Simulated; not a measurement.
## From r2SCAN to G0W0: ZrO2 (P2_1/c)

Aim: the quasiparticle gap of ZrO2 (P2_1/c), starting from r2SCAN.

Method: r2SCAN, then G0W0 on it, plane waves, PAW.

**The experiments to reproduce.**

- Gap 4.61 eV: direct optical gap from Tauc plot, main transition; UV-vis diffuse reflectance, Tauc plot; powder (white zirconia pyrolysed in air at 900 C, about 1% tetragonal, some free carbon) (“Dominating role of crystal structure over defect chemistry in black and white zirconia on visible light photocatalytic activity”, 2018, pmc:5882956).

- Gap 4.85 eV: direct optical gap from Tauc plot, main transition; UV-vis diffuse reflectance, Tauc plot; powder (white zirconia pyrolysed in air at 1400 C, pure monoclinic) (“Dominating role of crystal structure over defect chemistry in black and white zirconia on visible light photocatalytic activity”, 2018, pmc:5882956).

Most raw output is cut from this account.

In doubt: masses and optical values from hybrid runs of this build are listed as unsure (in some of the runs), which bears on the screening that GW takes from such a start.

**1. Set-up**

The structure is monoclinic, space group P2_1/c (No. 14). Conventional cell: a = 5.149 Å, b = 5.202 Å, c = 5.323 Å, α = 90.00°, β = 99.16°, γ = 90.00°. Nearest to Zr lie 7 O at 2.05 to 2.27 Å. Nearest to O lie 4 Zr at 2.15 to 2.27 Å. Nearest to O lie 3 Zr at 2.05 to 2.16 Å. Farther neighbours and most contacts between anions are not listed.

The cell and positions come from the Crystallography Open Database and are kept as given unless a step says otherwise. The default PAW set here is soft_2. Its files were made with PBE.

**2. Bands along the symmetry lines**

Levels along a band path and on the mesh show where this functional puts the band edges.

This step: DFT, r2SCAN, plane waves, PAW.

input.yaml

```yaml
crystal:
  lattice:
    - [5.1487, 0.0, 0.0]
    - [0.0, 5.2023, 0.0]
    - [-0.8477618041, 0.0, 5.2551587544]
  atoms:
    - { symbol: Zr, position: [0.2762, 0.0397, 0.209] }
    - { symbol: Zr, position: [0.7238, 0.5397, 0.291] }
    - { symbol: Zr, position: [0.7238, 0.9603, 0.791] }
    - { symbol: Zr, position: [0.2762, 0.4603, 0.709] }
    - { symbol: O, position: [0.449, 0.7559, 0.4792] }
    - { symbol: O, position: [0.551, 0.2559, 0.0208] }
    - { symbol: O, position: [0.551, 0.2441, 0.5208] }
    - { symbol: O, position: [0.449, 0.7441, 0.9792] }
    - { symbol: O, position: [0.0694, 0.3315, 0.3463] }
    - { symbol: O, position: [0.9306, 0.8315, 0.1537] }
    - { symbol: O, position: [0.9306, 0.6685, 0.6537] }
    - { symbol: O, position: [0.0694, 0.1685, 0.8463] }
kpoints:
  mp_grid: { grid: [4, 4, 4] }
  band_path:
    path:
      - [0.0, 0.0, 0.0]
      - [0.0, 0.5, 0.0]
      - [0.0, 0.5, 0.5]
      - [0.0, 0.0, 0.5]
      - [0.0, 0.0, 0.0]
      - [-0.5, 0.0, 0.5]
      - [-0.5, 0.5, 0.5]
      - [0.0, 0.5, 0.0]
      - [-0.5, 0.5, 0.0]
      - [-0.5, 0.0, 0.0]
      - [0.0, 0.0, 0.0]
    npoints: 10
hamiltonian:
  xc: r2scan
scf:
  occupations: { method: fermi_dirac, width: 0.02 }
  n_extra_bands: 8
output:
  eigenvalues: true
  forces: true
  stress: true
  write_density: true
  write_potential: true
  elf: true
  volumetric_format: npy
```

Launch:

```console
$ dft run input.yaml --threads 3 --pin off --max-ram 92160MiB --backend cuda --events-out ev --progress --plain --runs-dir out --devices 1 --max-vram 13GiB
```

The job ended after 15 s (1 × NVIDIA H100 80GB HBM3 (shared by 6 runs) with 3 threads of AMD EPYC 7R13 (Zen 3), shared host; peak memory 1.2 GiB).

Numbers from this step:

```yaml
pressure: 1.415 GPa
filled_bands: 48
gap: 4.165 eV
valence_top_at: Γ
conduction_bottom_at: Y_2
least_direct_gap: 4.235 eV
```

Over mesh and path the gap is 4.165 eV, from k = Γ to k = (-0.500, 0.000, 0.000). The least direct gap found is 4.235 eV, at k = (-0.500, 0.000, 0.000).

The electronic bands at the labelled points (eV, zero at the top of the highest nominally filled band):

| point | band 45 | band 46 | band 47 | band 48 | band 49 | band 50 | band 51 | band 52 |
| --- | --- | --- | --- | --- | --- | --- | --- | --- |
| Γ | -0.61 | -0.52 | -0.23 | 0.00 | 4.53 | 4.90 | 5.15 | 5.44 |
| halfway | -0.86 | -0.76 | -0.30 | -0.21 | 4.92 | 5.03 | 5.22 | 5.28 |
| Z | -0.82 | -0.82 | -0.44 | -0.44 | 5.02 | 5.02 | 5.41 | 5.41 |
| halfway | -0.81 | -0.81 | -0.54 | -0.54 | 4.95 | 4.95 | 5.21 | 5.21 |
| D | -0.90 | -0.90 | -0.66 | -0.66 | 4.86 | 4.86 | 5.02 | 5.02 |
| halfway | -0.77 | -0.77 | -0.59 | -0.59 | 4.77 | 4.77 | 5.16 | 5.16 |
| B | -0.78 | -0.78 | -0.47 | -0.47 | 4.74 | 4.74 | 5.06 | 5.06 |
| halfway | -0.64 | -0.59 | -0.40 | -0.24 | 4.59 | 4.91 | 4.93 | 5.35 |
| Γ | -0.61 | -0.52 | -0.23 | 0.00 | 4.53 | 4.90 | 5.15 | 5.44 |
| halfway | -0.89 | -0.65 | -0.54 | -0.17 | 4.68 | 4.69 | 5.07 | 5.37 |
| A | -0.95 | -0.95 | -0.48 | -0.48 | 4.35 | 4.35 | 5.41 | 5.41 |
| halfway | -0.80 | -0.80 | -0.64 | -0.64 | 4.42 | 4.42 | 5.31 | 5.31 |
| E | -1.02 | -1.02 | -0.70 | -0.70 | 4.59 | 4.59 | 5.13 | 5.13 |
| halfway | -0.99 | -0.99 | -0.61 | -0.61 | 4.76 | 4.76 | 5.32 | 5.32 |
| Z | -0.82 | -0.82 | -0.44 | -0.44 | 5.02 | 5.02 | 5.41 | 5.41 |
| halfway | -0.83 | -0.83 | -0.62 | -0.62 | 4.84 | 4.84 | 5.27 | 5.27 |
| C2 | -0.96 | -0.96 | -0.58 | -0.58 | 4.78 | 4.78 | 5.13 | 5.13 |
| halfway | -0.86 | -0.67 | -0.61 | -0.34 | 4.44 | 4.69 | 5.19 | 5.40 |
| Y2 | -0.74 | -0.56 | -0.42 | -0.07 | 4.17 | 5.05 | 5.10 | 5.28 |
| halfway | -0.71 | -0.56 | -0.50 | -0.03 | 4.49 | 4.76 | 5.08 | 5.30 |
| Γ | -0.61 | -0.52 | -0.23 | 0.00 | 4.53 | 4.90 | 5.15 | 5.44 |

Valence density in the ac plane at fractional y = 0.244, with atoms of O within 0.2 Å of it. It is the smooth field of the valence electrons, not physical close to the nuclei.

Ten even steps from '0' (0.1 e/Å³) to '9' (6.4 e/Å³), each cell a mean:
```
12100026410000
45300001100001
45200000000001
11000000000000
00000001100000
00000026620000
00000039930000
12100026510000
34200001100001
34200000000001
11000000000000
00000001100000
00000015620000
00000039930000
```
Columns run along a (5.1 Å), rows up along c (5.3 Å). Atoms in or near the plane, at fractional coordinates: O at (0.55, 0.02), O at (0.55, 0.52).

Electrostatic potential energy in the ac plane at fractional y = 0.244, with atoms of O within 0.2 Å of it. With pseudopotentials it is smooth inside the atoms' cores, unlike the true potential.

Ten even steps from '0' (-29 eV) to '9' (16 eV), each cell a mean:
```
76799951279999
21488887899998
22587889999998
77877789999999
99877887789999
99888861159999
99999830049999
86899951279999
42588887899999
33677789999998
87776789999999
99876787789999
99888861159999
99989830049999
```
Columns run along a (5.1 Å; values clipped at the 3rd and 97th percentile), rows up along c (5.3 Å). Atoms in or near the plane, at fractional coordinates: O at (0.55, 0.02), O at (0.55, 0.52).

**3. G0W0 on the 4×4×4 mesh**

G0W0 replaces the xc potential by a self-energy built once from the orbitals of the start. Levels are corrected in the window of bands that the input names, at points of the mesh.

This step: G0W0 on r2SCAN, plane waves, PAW.

input.yaml, the sections that differ from step 2:

```yaml
kpoints:
  mp_grid: { grid: [4, 4, 4] }
scf:
  occupations: { method: fixed }
gw:
  n_empty_bands: 771
  ecut_chi: 180.0
  qp_bands: [v4, c4]
  qp_kpoints: band_edges
  screening: { model: contour_deformation }
# crystal, hamiltonian: as in step 2
# output: removed
```

Wall time 2.9 min (1 × NVIDIA H100 80GB HBM3 (shared by 6 runs) with 3 threads); peak memory 5.2 GiB; 5.2 min of CPU time.

This step gave:

| Property | Result |
| --- | --- |
| bands summed | 819 |
| RPA ε∞ on this mesh (eigenvalues) | 4.300, 4.653, 4.675 |
| plane waves in the screening matrix | 771 |
| q-points in the mesh | 64 |
| G0W0 gap over the corrected points | 5.343 eV |
| k of the valence top | 0, 0, 0 |
| k of the conduction bottom | -0.5, 0, 0 |
| starting gap on the mesh | 4.165 eV |
| Z at the valence top | 0.7584 |
| Z at the conduction bottom | 0.8124 |
| least direct G0W0 gap over the corrected points | 5.422 eV |

Over 25 of 30 irreducible mesh points the G0W0 gap is 5.343 eV, from k = Γ to k = (-0.500, 0.000, 0.000). The r2SCAN gap of this run on the mesh is 4.165 eV. The two states that bound the G0W0 gap lie that far apart at the start, so the correction of the gap is 5.343 − 4.165 = +1.178 eV.

Labels follow the order of the start: v1 is the top filled band, c1 the lowest empty one; levels that stay degenerate share a row, the window can cut a multiplet, doubted levels are not marked in this list, bands outside the window were not corrected, and the list may be a part of the corrected levels. Levels before and after the correction, in eV, zero at the valence-band top of each column:

```
           conduction bottom  valence top
Kohn-Sham               4.17         0.00
     G0W0               5.34         0.00
```

```csv
,level,occupation,energy (eV)
Kohn-Sham,Γ v3,2,-0.516
Kohn-Sham,Γ v2,2,-0.226
Kohn-Sham,Γ v1,2,0.000
Kohn-Sham,Γ c1,0,4.527
Kohn-Sham,Γ c2,0,4.902
Kohn-Sham,Γ c3,0,5.149
Kohn-Sham,(-0.5 0 0) v3,2,-0.558
Kohn-Sham,(-0.5 0 0) v2,2,-0.423
Kohn-Sham,(-0.5 0 0) v1,2,-0.069
Kohn-Sham,(-0.5 0 0) c1,0,4.165
Kohn-Sham,(-0.5 0 0) c2,0,5.051
Kohn-Sham,(-0.5 0 0) c3,0,5.097
G0W0,Γ v3,2,-0.548
G0W0,Γ v2,2,-0.239
G0W0,Γ v1,2,0.000
G0W0,Γ c1,0,5.672
G0W0,Γ c2,0,6.165
G0W0,Γ c3,0,6.395
G0W0,(-0.5 0 0) v3,2,-0.614
G0W0,(-0.5 0 0) v2,2,-0.456
G0W0,(-0.5 0 0) v1,2,-0.079
G0W0,(-0.5 0 0) c1,0,5.343
G0W0,(-0.5 0 0) c2,0,6.310
G0W0,(-0.5 0 0) c3,0,6.348
```

The parts of the quasiparticle energy for the two states that bound the G0W0 gap, in eV on the run's own scale (QP = start + Σx + Σc − Vxc, with Σc at the quasiparticle energy):

```csv
edge,k,band,start,Σx,Σc,Vxc,Z,QP
valence top,Γ,48,10.196,−25.790,4.309,−21.059,0.758,9.775
conduction bottom,"(-0.500, 0.000, 0.000)",49,14.362,−10.928,−4.910,−16.595,0.812,15.118
```

**4. Spin-orbit coupling in r2SCAN**

This run has two-component orbitals with spin-orbit coupling.

This step: DFT, r2SCAN with spin-orbit coupling, plane waves, PAW.

input.yaml, the sections that differ from step 3:

```yaml
kpoints:
  mp_grid: { grid: [4, 4, 4] }
  band_path:
    path:
      - [0.0, 0.0, 0.0]
      - [0.0, 0.5, 0.0]
      - [0.0, 0.5, 0.5]
      - [0.0, 0.0, 0.5]
      - [-0.5, 0.0, 0.5]
      - [-0.5, 0.5, 0.5]
      - [-0.5, 0.5, 0.0]
      - [-0.5, 0.0, 0.0]
    npoints: 1
scf:
  occupations: { method: fixed }
  n_extra_bands: 16
magnetization:
  noncollinear: true
  spin_orbit: true
output:
  eigenvalues: true
  forces: true
  stress: true
# crystal, hamiltonian: as in step 3
# gw: removed
```

Elapsed: 17 s, on 1 × NVIDIA H100 80GB HBM3 (shared by 6 runs) with 3 threads; peak memory 1.3 GiB; 24 s of CPU time.

This step gave:

| Item | Value |
| --- | --- |
| pressure | 1.410 GPa |
| gap | 4.166 eV |
| valence top at | Γ |
| conduction bottom at | Y_2 |
| least direct gap | 4.235 eV |

Over mesh and listed points the gap is 4.166 eV, from k = Γ to k = (-0.500, 0.000, 0.000). The least direct gap found is 4.235 eV, at k = (-0.500, 0.000, 0.000). r2SCAN+SOC against r2SCAN: 4.166 − 4.165 = +0.001 eV, with the same mesh, set of files (read in its fully relativistic form for the spin-orbit run) and cutoff, and both edges at the same k points. The spin-orbit run sees mesh and listed points alone, so its gap is an upper bound: the coupling can move an edge off these points, and the change over the zone, its sign included where it is small, is not known.

**5. Side by side**

Each gap is the least one over the points named; times are wall times on shared hosts, not benchmarks. A G0W0 time includes the run's own self-consistent start. Runs with listed points see these and the mesh alone, so an edge that moves elsewhere is missed. Rows marked * are further runs, not shown as steps, whose inputs differ from the G0W0 step on the same start in the columns given; solver thresholds can differ too.

```
       level   mesh       files, cutoff    bands summed, screening                            points  gap (eV)  valence top       conduction bottom  least direct gap (eV)     time
      r2SCAN  4×4×4  soft_2 PAW, 500 eV                          -                     mesh and path     4.165            Γ  (-0.500, 0.000, 0.000)                  4.235     15 s
  r2SCAN+SOC  4×4×4  soft_2 PAW, 500 eV                          -            mesh and listed points     4.166            Γ  (-0.500, 0.000, 0.000)                  4.235     17 s
G0W0@r2SCAN*  4×4×4  soft_2 PAW, 500 eV                 174, 54 eV  25 of 30 irreducible mesh points     5.390            Γ  (-0.500, 0.000, 0.000)                  5.473     55 s
G0W0@r2SCAN*  4×4×4  soft_2 PAW, 500 eV                406, 108 eV  25 of 30 irreducible mesh points     5.255            Γ  (-0.500, 0.000, 0.000)                  5.337  1.8 min
 G0W0@r2SCAN  4×4×4  soft_2 PAW, 500 eV                819, 180 eV  25 of 30 irreducible mesh points     5.343            Γ  (-0.500, 0.000, 0.000)                  5.422  2.9 min
G0W0@r2SCAN*  2×2×2  soft_2 PAW, 500 eV                406, 108 eV     all 8 irreducible mesh points     5.253            Γ  (-0.500, 0.000, 0.000)                  5.336     25 s
G0W0@r2SCAN*  4×4×4  soft_2 PAW, 500 eV  819, 180 eV, plasmon pole  25 of 30 irreducible mesh points     5.286            Γ  (-0.500, 0.000, 0.000)                  5.369  6.5 min
```

Computed less measured, in eV, for the reports listed at the start; nothing is added to the computed values:

```
                          row  computed (eV)  4.61 eV (2018)  4.85 eV (2018)
                  r2SCAN, gap          4.165          −0.445          −0.685
              r2SCAN+SOC, gap          4.166          −0.444          −0.684
             G0W0@r2SCAN, gap          5.343          +0.733          +0.493
G0W0@r2SCAN, least direct gap          5.422          +0.812          +0.572
```

**6. Outcome**

| Property | Result |
| --- | --- |
| r2SCAN gap over mesh and path | 4.165 eV, from k = Γ to k = (-0.500, 0.000, 0.000) |
| G0W0@r2SCAN gap over 25 of 30 irreducible mesh points | 5.343 eV, from k = Γ to k = (-0.500, 0.000, 0.000) |
| r2SCAN+SOC gap over mesh and listed points | 4.166 eV |
| GW settings | 4×4×4 mesh, 771 empty bands, screening to 180 eV |
| known limits | finite bands, screening cutoff and k mesh; no spin-orbit coupling in G0W0 |

**Reading.** Over 25 of 30 irreducible mesh points the G0W0 gap is 5.343 eV, from k = Γ to k = (-0.500, 0.000, 0.000). The r2SCAN gap of this run on the mesh is 4.165 eV. The two states that bound the G0W0 gap lie that far apart at the start, so the correction of the gap is 5.343 − 4.165 = +1.178 eV. The valence state moves by 9.775 − 10.196 = −0.421 eV and the conduction state by 15.118 − 14.362 = +0.756 eV, on the run's own scale; with 174 bands the edge states move by +0.086 and +1.310 eV, so the split between the edges depends on the bands and cutoff. Both edges that r2SCAN shows over mesh and path lie at k points where levels were corrected. Levels at other points were not corrected, so a lower G0W0 gap elsewhere in the zone is not ruled out. From 174 bands and 54 eV to 819 bands and 180 eV the gap moves by 5.343 − 5.390 = −0.047 eV (rung by rung 5.390, 5.255, 5.343 eV); bands and screening cutoff rise together, so their parts are not told apart. The gap turns back along the series (5.390, 5.255, 5.343 eV), so no line is drawn and the limit is not known. With the 2×2×2 mesh in place of the 4×4×4 mesh and all else as in the G0W0@r2SCAN row with 406 bands, the gap differs by 5.253 − 5.255 = −0.002 eV, and that of the start by 4.162 − 4.165 = −0.003 eV. With the plasmon pole model in place of the contour deformation model and all else as in the G0W0@r2SCAN row with 819 bands, the gap differs by 5.286 − 5.343 = −0.057 eV. G0W0 on other starts in this series, not shown as steps and not all at these settings: 5.767 eV on HSE06 (4×4×4, soft_2 PAW, 819 bands, 180 eV). r2SCAN+SOC against r2SCAN: 4.166 − 4.165 = +0.001 eV, with the same mesh, set of files (read in its fully relativistic form for the spin-orbit run) and cutoff, and both edges at the same k points. The spin-orbit run sees mesh and listed points alone, so its gap is an upper bound: the coupling can move an edge off these points, and the change over the zone, its sign included where it is small, is not known. What spin-orbit coupling does to the G0W0 levels was not computed, so no sum with the G0W0 gap is formed. Against experiment, G0W0@r2SCAN at 5.343 eV lies +0.733 eV from 4.61 eV (2018) and +0.493 eV from 4.85 eV (2018). The reports themselves run from 4.61 eV to 4.85 eV. The differences hold parts that these runs do not separate: finite bands, cutoffs and mesh, points of the zone that were not corrected, the start of G0W0, spin-orbit coupling missing from it, static nuclei, no electron-hole attraction, and what each experiment reads as the gap. How much each gives is not known from the steps shown. The G0W0 runs are scalar-relativistic. G0W0@r2SCAN runs of this series with other atomic data on the same mesh, not shown as steps, give 5.396 eV (hard PAW, 1050 eV, 1192 bands, screening to 234 eV); where bands and cutoffs differ too, the part of the files is not isolated.

[Paths, hosts, dates, memory and timing lines, banners, echoed tables and standing remarks are left out of the program output.]

[Logs are printed without paths, hosts, clocks, repeated set-up lines and the standing remarks that a program may print on its own settings, such as how far it seeks lower states.]

[Runs of the session that timed out or met a known fault of the program may be left out.]

[Cells called generated may have been cut or substituted from an entry of the Crystallography Open Database or the Materials Project.]

[Hosts, paths, dates, database ids (printed as entryN), source tags and the programs' standing remarks are cut or masked in the printed files.]

[Where an RPA ε∞ is given, it is that of the G0W0 mesh and is not shown converged in it. Names of k-points follow the symmetry that the program found, which can be lower than the space group named. Band edges on a path are those of the sampled points; other points can move an edge, and change direct to indirect where valleys lie close.]

[Hybrid gaps are those of their k-mesh and are not shown converged in it.]
